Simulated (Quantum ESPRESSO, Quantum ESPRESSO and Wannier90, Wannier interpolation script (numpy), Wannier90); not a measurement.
# HfN: intrinsic spin Hall effect

How well does HfN turn a charge current into a spin current?

Calculated with Quantum ESPRESSO and Wannier90; PBE, plane waves, spinors with spin–orbit coupling; Wannier interpolation.

This is a report of a sequence of runs, with most program output left out.

The database entry behind the starting cell differs from later determinations by our own check (about 0.3 % short), so it need not match the best structure at ambient conditions.

## Step 1: The starting structure

It takes space group Fm-3m (No. 225, cubic). The conventional cell has a = 4.512 Å, b = 4.512 Å, c = 4.512 Å, α = 90.00°, β = 90.00°, γ = 90.00°. Nearest to Hf lie 6 N at 2.26 Å. N has 6 Hf at 2.26 Å nearest. Farther neighbours and most contacts between anions are not listed.

As a file:

```cif
data_structure
_symmetry_space_group_name_H-M 'P 1'
_symmetry_Int_Tables_number 1
_cell_length_a 3.1905
_cell_length_b 3.1905
_cell_length_c 3.1905
_cell_angle_alpha 60.000
_cell_angle_beta 60.000
_cell_angle_gamma 60.000
_cell_volume 22.96
loop_
_atom_site_label
_atom_site_type_symbol
_atom_site_fract_x
_atom_site_fract_y
_atom_site_fract_z
_atom_site_occupancy
Hf1 Hf 0.00000 0.00000 0.00000 1
N2 N 0.50000 0.50000 0.50000 1
```

The cell is taken from the Crystallography Open Database. 

## Step 2: SCF on spinors

Without spin–orbit coupling the spin Hall conductivity of a non-magnetic crystal vanishes, so the run uses two-component states. It also sets the energy scale for the windows of the Wannier step.

Input file scf.in:

```
&control
  calculation = 'scf', prefix = 'w', outdir = './tmp', pseudo_dir = './pseudo'
/
&system
  ibrav = 0, nat = 2, ntyp = 2
  ecutwfc = 71
  occupations = 'smearing', smearing = 'fd', degauss = 0.003675
  nbnd = 31
  noncolin = .true., lspinorb = .true.
/
&electrons
  conv_thr = 1e-09, mixing_beta = 0.4, mixing_mode = 'plain', electron_maxstep = 100
/
CELL_PARAMETERS angstrom
 0.00000000 2.25600000 2.25600000
 2.25600000 0.00000000 2.25600000
 2.25600000 2.25600000 0.00000000
ATOMIC_SPECIES
 Hf 1.0 Hf.upf
 N 1.0 N.upf
ATOMIC_POSITIONS crystal
 Hf 0.00000000 0.00000000 0.00000000
 N 0.50000000 0.50000000 0.50000000
K_POINTS automatic
 8 8 8 0 0 0
```

Launch:

```bash
$ OMP_NUM_THREADS=1 mpirun -n 4 pw.x -nk 4 -in scf.in > scf.out
```

It took 20 s on 4 MPI ranks of Arm Neoverse V1, shared host; 79 s of CPU time.

This step gave:

```yaml
fermi_energy: 18.84 eV
```

The run, held to time reversal, converged; its Fermi energy lies at 18.84 eV on this program's zero.

## Step 3: States along a path

A path that lies mostly off the mesh serves as the test of the interpolation.

Input file bands.in:

```
&control
  calculation = 'bands', prefix = 'w', outdir = './tmp', pseudo_dir = './pseudo', verbosity = 'low'
/
&system
  ibrav = 0, nat = 2, ntyp = 2
  ecutwfc = 71
  occupations = 'smearing', smearing = 'fd', degauss = 0.003675
  nbnd = 31
  noncolin = .true., lspinorb = .true.
/
&electrons
  conv_thr = 1e-09, mixing_beta = 0.4, mixing_mode = 'plain', electron_maxstep = 100, diago_full_acc = .true.
/
CELL_PARAMETERS angstrom
 0.00000000 2.25600000 2.25600000
 2.25600000 0.00000000 2.25600000
 2.25600000 2.25600000 0.00000000
ATOMIC_SPECIES
 Hf 1.0 Hf.upf
 N 1.0 N.upf
ATOMIC_POSITIONS crystal
 Hf 0.00000000 0.00000000 0.00000000
 N 0.50000000 0.50000000 0.50000000
K_POINTS crystal_b
6
 0.00000000 0.00000000 0.00000000 10
 0.50000000 0.00000000 0.50000000 10
 0.62500000 0.25000000 0.62500000 10
 0.37500000 0.37500000 0.75000000 10
 0.00000000 0.00000000 0.00000000 10
 0.50000000 0.50000000 0.50000000 10
```

Launch:

```bash
$ OMP_NUM_THREADS=1 mpirun -n 4 pw.x -nk 4 -in bands.in > bands.out
```

Wall time 21 s (4 MPI ranks); 83 s of CPU time.

## Step 4: Non-self-consistent run

This interface needs every point of a uniform mesh, without symmetry, and many empty states for the outer window.

Input file nscf.in:

```
&control
  calculation = 'nscf', prefix = 'w', outdir = './tmp', pseudo_dir = './pseudo', verbosity = 'low'
/
&system
  ibrav = 0, nat = 2, ntyp = 2
  ecutwfc = 71
  occupations = 'smearing', smearing = 'fd', degauss = 0.003675
  nbnd = 40
  noncolin = .true., lspinorb = .true.
  nosym = .true., noinv = .true.
/
&electrons
  conv_thr = 1e-09, mixing_beta = 0.4, mixing_mode = 'plain', electron_maxstep = 100, diago_full_acc = .true.
/
CELL_PARAMETERS angstrom
 0.00000000 2.25600000 2.25600000
 2.25600000 0.00000000 2.25600000
 2.25600000 2.25600000 0.00000000
ATOMIC_SPECIES
 Hf 1.0 Hf.upf
 N 1.0 N.upf
ATOMIC_POSITIONS crystal
 Hf 0.00000000 0.00000000 0.00000000
 N 0.50000000 0.50000000 0.50000000
K_POINTS crystal
125
 0.0000000000 0.0000000000 0.0000000000 0.00800000
 0.0000000000 0.0000000000 0.2000000000 0.00800000
 0.0000000000 0.0000000000 0.4000000000 0.00800000
 ... (the rest of the uniform mesh)
```

Launch:

```bash
$ OMP_NUM_THREADS=1 mpirun -n 4 pw.x -nk 4 -in nscf.in > nscf.out
```

The job ended after 74 s (4 MPI ranks; 4.9 min of CPU time).

## Step 5: The interface to Wannier90

Overlaps between neighbouring points give spreads and the position operator; the spin matrices serve the spin current.

Input file pw2wan.in:

```
&inputpp
  outdir = './tmp', prefix = 'w', seedname = 'w'
  write_mmn = .true., write_amn = .true., write_spn = .true., spn_formatted = .true.
/
```

Launch:

```bash
$ OMP_NUM_THREADS=1 mpirun -n 4 pw2wannier90.x -in pw2wan.in > pw2wannier90.out
```

It took 19 s on 4 MPI ranks.

## Step 6: Wannier90

The subspace is chosen for smoothness across the zone with the frozen states kept; with no localisation steps the functions are the projections of the trial orbitals on that subspace.

Input file w.win:

```
num_wann = 20
num_bands = 32
exclude_bands = 1-8
dis_win_max = 42.12
dis_froz_max = 20.78
dis_num_iter = 100
dis_conv_tol = 1e-7
dis_mix_ratio = 0.8
num_iter = 0
conv_tol = 1e-6
conv_window = 4
num_print_cycles = 50
guiding_centres = true
spinors = true
spn_formatted = true
write_u_matrices = true
begin projections
f=0.000000,0.000000,0.000000:s;d
f=0.500000,0.500000,0.500000:s;p
end projections
begin unit_cell_cart
ang
 0.00000000 2.25600000 2.25600000
 2.25600000 0.00000000 2.25600000
 2.25600000 2.25600000 0.00000000
end unit_cell_cart
begin atoms_frac
Hf 0.00000000 0.00000000 0.00000000
N 0.50000000 0.50000000 0.50000000
end atoms_frac
mp_grid = 5 5 5
begin kpoints
 0.0000000000 0.0000000000 0.0000000000
 0.0000000000 0.0000000000 0.2000000000
 0.0000000000 0.0000000000 0.4000000000
 ... (the rest of the uniform mesh)
end kpoints
```

Launch:

```bash
$ OMP_NUM_THREADS=1 mpirun -n 4 wannier90.x w > wannier90.out
```

This step gave:

* gauge-invariant spread: 22.02 Å²
* diagonal spread: 4.28e-4 Å²
* off-diagonal spread: 3.558 Å²
* total spread: 25.58 Å²

## Step 7: Check of the interpolation

Before any sum the model is held against the path.

Input file w.win:

```
(the same file with)
geninterp = true
```

Launch:

```bash
$ OMP_NUM_THREADS=1 postw90.x w > geninterp.out
```

Wannier model against the run's bands. Electronic bands along the path, in eV, zero at the Fermi level; # counts the bands kept:

| point | #7 | #8 | #9 | #10 | #11 | #12 | #13 | #14 |
| --- | --- | --- | --- | --- | --- | --- | --- | --- |
| Γ | -0.45 | -0.45 | -0.45 | -0.45 | -0.14 | -0.14 | 1.82 | 1.82 |
| halfway | -2.40 | -2.40 | 2.99 | 2.99 | 3.28 | 3.28 | 3.66 | 3.66 |
| X | -3.49 | -3.49 | 4.15 | 4.15 | 5.10 | 5.10 | 5.65 | 5.65 |
| halfway | -2.46 | -2.46 | 4.90 | 4.90 | 4.96 | 4.96 | 5.48 | 5.48 |
| U | -0.87 | -0.87 | 4.18 | 4.18 | 4.72 | 4.72 | 6.43 | 6.43 |
| halfway | 1.27 | 1.27 | 1.59 | 1.59 | 5.20 | 5.20 | 6.32 | 6.32 |
| K | -0.87 | -0.87 | 4.18 | 4.18 | 4.72 | 4.72 | 6.43 | 6.43 |
| halfway | 0.89 | 0.89 | 1.16 | 1.16 | 3.23 | 3.23 | 3.75 | 3.75 |
| Γ | -0.45 | -0.45 | -0.45 | -0.45 | -0.14 | -0.14 | 1.82 | 1.82 |
| halfway | 0.80 | 0.80 | 1.43 | 1.43 | 1.58 | 1.58 | 5.44 | 5.44 |
| L | 3.26 | 3.26 | 3.58 | 3.58 | 3.82 | 3.82 | 8.82 | 8.82 |

The same for DFT:

| point | #7 | #8 | #9 | #10 | #11 | #12 | #13 | #14 |
| --- | --- | --- | --- | --- | --- | --- | --- | --- |
| Γ | -0.45 | -0.45 | -0.45 | -0.45 | -0.14 | -0.14 | 1.82 | 1.82 |
| X | -3.50 | -3.50 | 4.14 | 4.14 | 5.21 | 5.21 | 5.80 | 5.80 |
| U | -0.84 | -0.84 | 3.86 | 3.86 | 4.50 | 4.50 | 6.13 | 6.13 |
| K | -0.84 | -0.84 | 3.86 | 3.86 | 4.50 | 4.50 | 6.13 | 6.13 |
| Γ | -0.45 | -0.45 | -0.45 | -0.45 | -0.14 | -0.14 | 1.82 | 1.82 |
| L | 3.23 | 3.23 | 3.65 | 3.65 | 3.88 | 3.88 | 4.39 | 4.39 |

Numbers from this step:

| Property | Result |
| --- | --- |
| miss along the path near the Fermi energy, r.m.s. | 0.0757 eV |
| miss along the path near the Fermi energy, largest | 0.5291 eV |

## Step 8: Berry-phase sums

Now the model is summed over the zone. Several meshes show the convergence; the finer ones use the symmetry of the state to skip equivalent points.

A script takes Wannier90's subspace and gauge as they are, with no iterations of its own, and reads the exact spin matrices. Pairs of states closer than 0.02 eV are damped in the spin and orbital sums (the key broadening serves the optics alone). Meshes are rounded to multiples of the Wannier mesh, and the results are averaged over the point group, which imposes its zeros and equalities. 

Input file berry.in:

```
seed = w
model = wannier90
reduce_mesh = true
fermi_energy = 18.83740
temperature = 300
threads = 4
electrons = 9
meshes = 40 40 40  80 80 80  120 120 120
outer_window = 1.12 42.12
frozen_window = 1.12 20.78
broadening = 0.05
```

Launch:

```bash
$ python berry.py berry.in
```

The model misses the run's bands near the Fermi energy by more than 50 meV r.m.s. or 400 meV, so its sums are not taken as properties.

Read from the output:

```
least singular value of the projections            : 0.2115
miss along the path near the Fermi energy, r.m.s.  : 0.0757 eV
miss along the path near the Fermi energy, largest : 0.5291 eV
```

## Step 9: Spin Hall conductivity by postw90

postw90 gives one component by its own formula, as a check of size and sign.

Input file w.win:

```
(the same file with)
berry = true
berry_task = shc
shc_method = qiao
berry_kmesh = 25 25 25
shc_alpha = 1
shc_beta = 2
shc_gamma = 3
kubo_adpt_smr = false
kubo_smr_fixed_en_width = 0.1
fermi_energy_min = 17.8374
fermi_energy_max = 19.8374
fermi_energy_step = 0.1
```

Launch:

```bash
$ OMP_NUM_THREADS=1 mpirun -n 4 postw90.x w > shc.out
```

T = 0 K, mesh [25, 25, 25]. Table of spin Hall conductivity, z:xy by shift of the Fermi energy, zero at the Fermi energy typed for the model:

| shift of the Fermi energy (eV) | spin Hall conductivity, z:xy ((hbar/e) S/cm) |
| --- | --- |
| -1.000 | -9 |
| -0.900 | -9.7 |
| -0.800 | -10.3 |
| -0.700 | -10.3 |
| -0.600 | -10.5 |
| -0.500 | -14.1 |
| -0.400 | -19.2 |
| -0.300 | -63.7 |
| -0.200 | -66.8 |
| -0.100 | -115 |
| 0.000 | -171 |
| 0.100 | -142 |
| 0.200 | -221 |
| 0.300 | -278 |
| 0.400 | -189 |
| 0.500 | -83.8 |
| 0.600 | -155 |
| 0.700 | -104 |
| 0.800 | -50.6 |
| 0.900 | -18 |
| 1.000 | -81.4 |

The scan is centred on the Fermi energy typed for the model. At zero temperature and on this coarse mesh it is a rough check.

## Step 10: Summary of results

| Item | Value |
| --- | --- |
| Hall conductivities | none obtained |

In words: No Hall value is taken from this chain: the model missed its limits, as told above.

[Logs and program files are shortened in this print: banners, set-up blocks, solver, clock and traceback lines can be left out without a mark of their own.]

[Logs are printed without paths, hosts, clocks, repeated set-up lines and the standing remarks that a program may print on its own settings, such as how far it seeks lower states.]

[Hosts, paths, dates, database ids (printed as entryN), source tags and the programs' standing remarks are cut or masked in the printed files.]

[Where a cell is said to come from a database of computed structures, the database is the Materials Project.]

[Lattice constants of own cells that a recipe calls measured were typed without a cited source.]

[This study's Quantum ESPRESSO runs used version 7.5.]
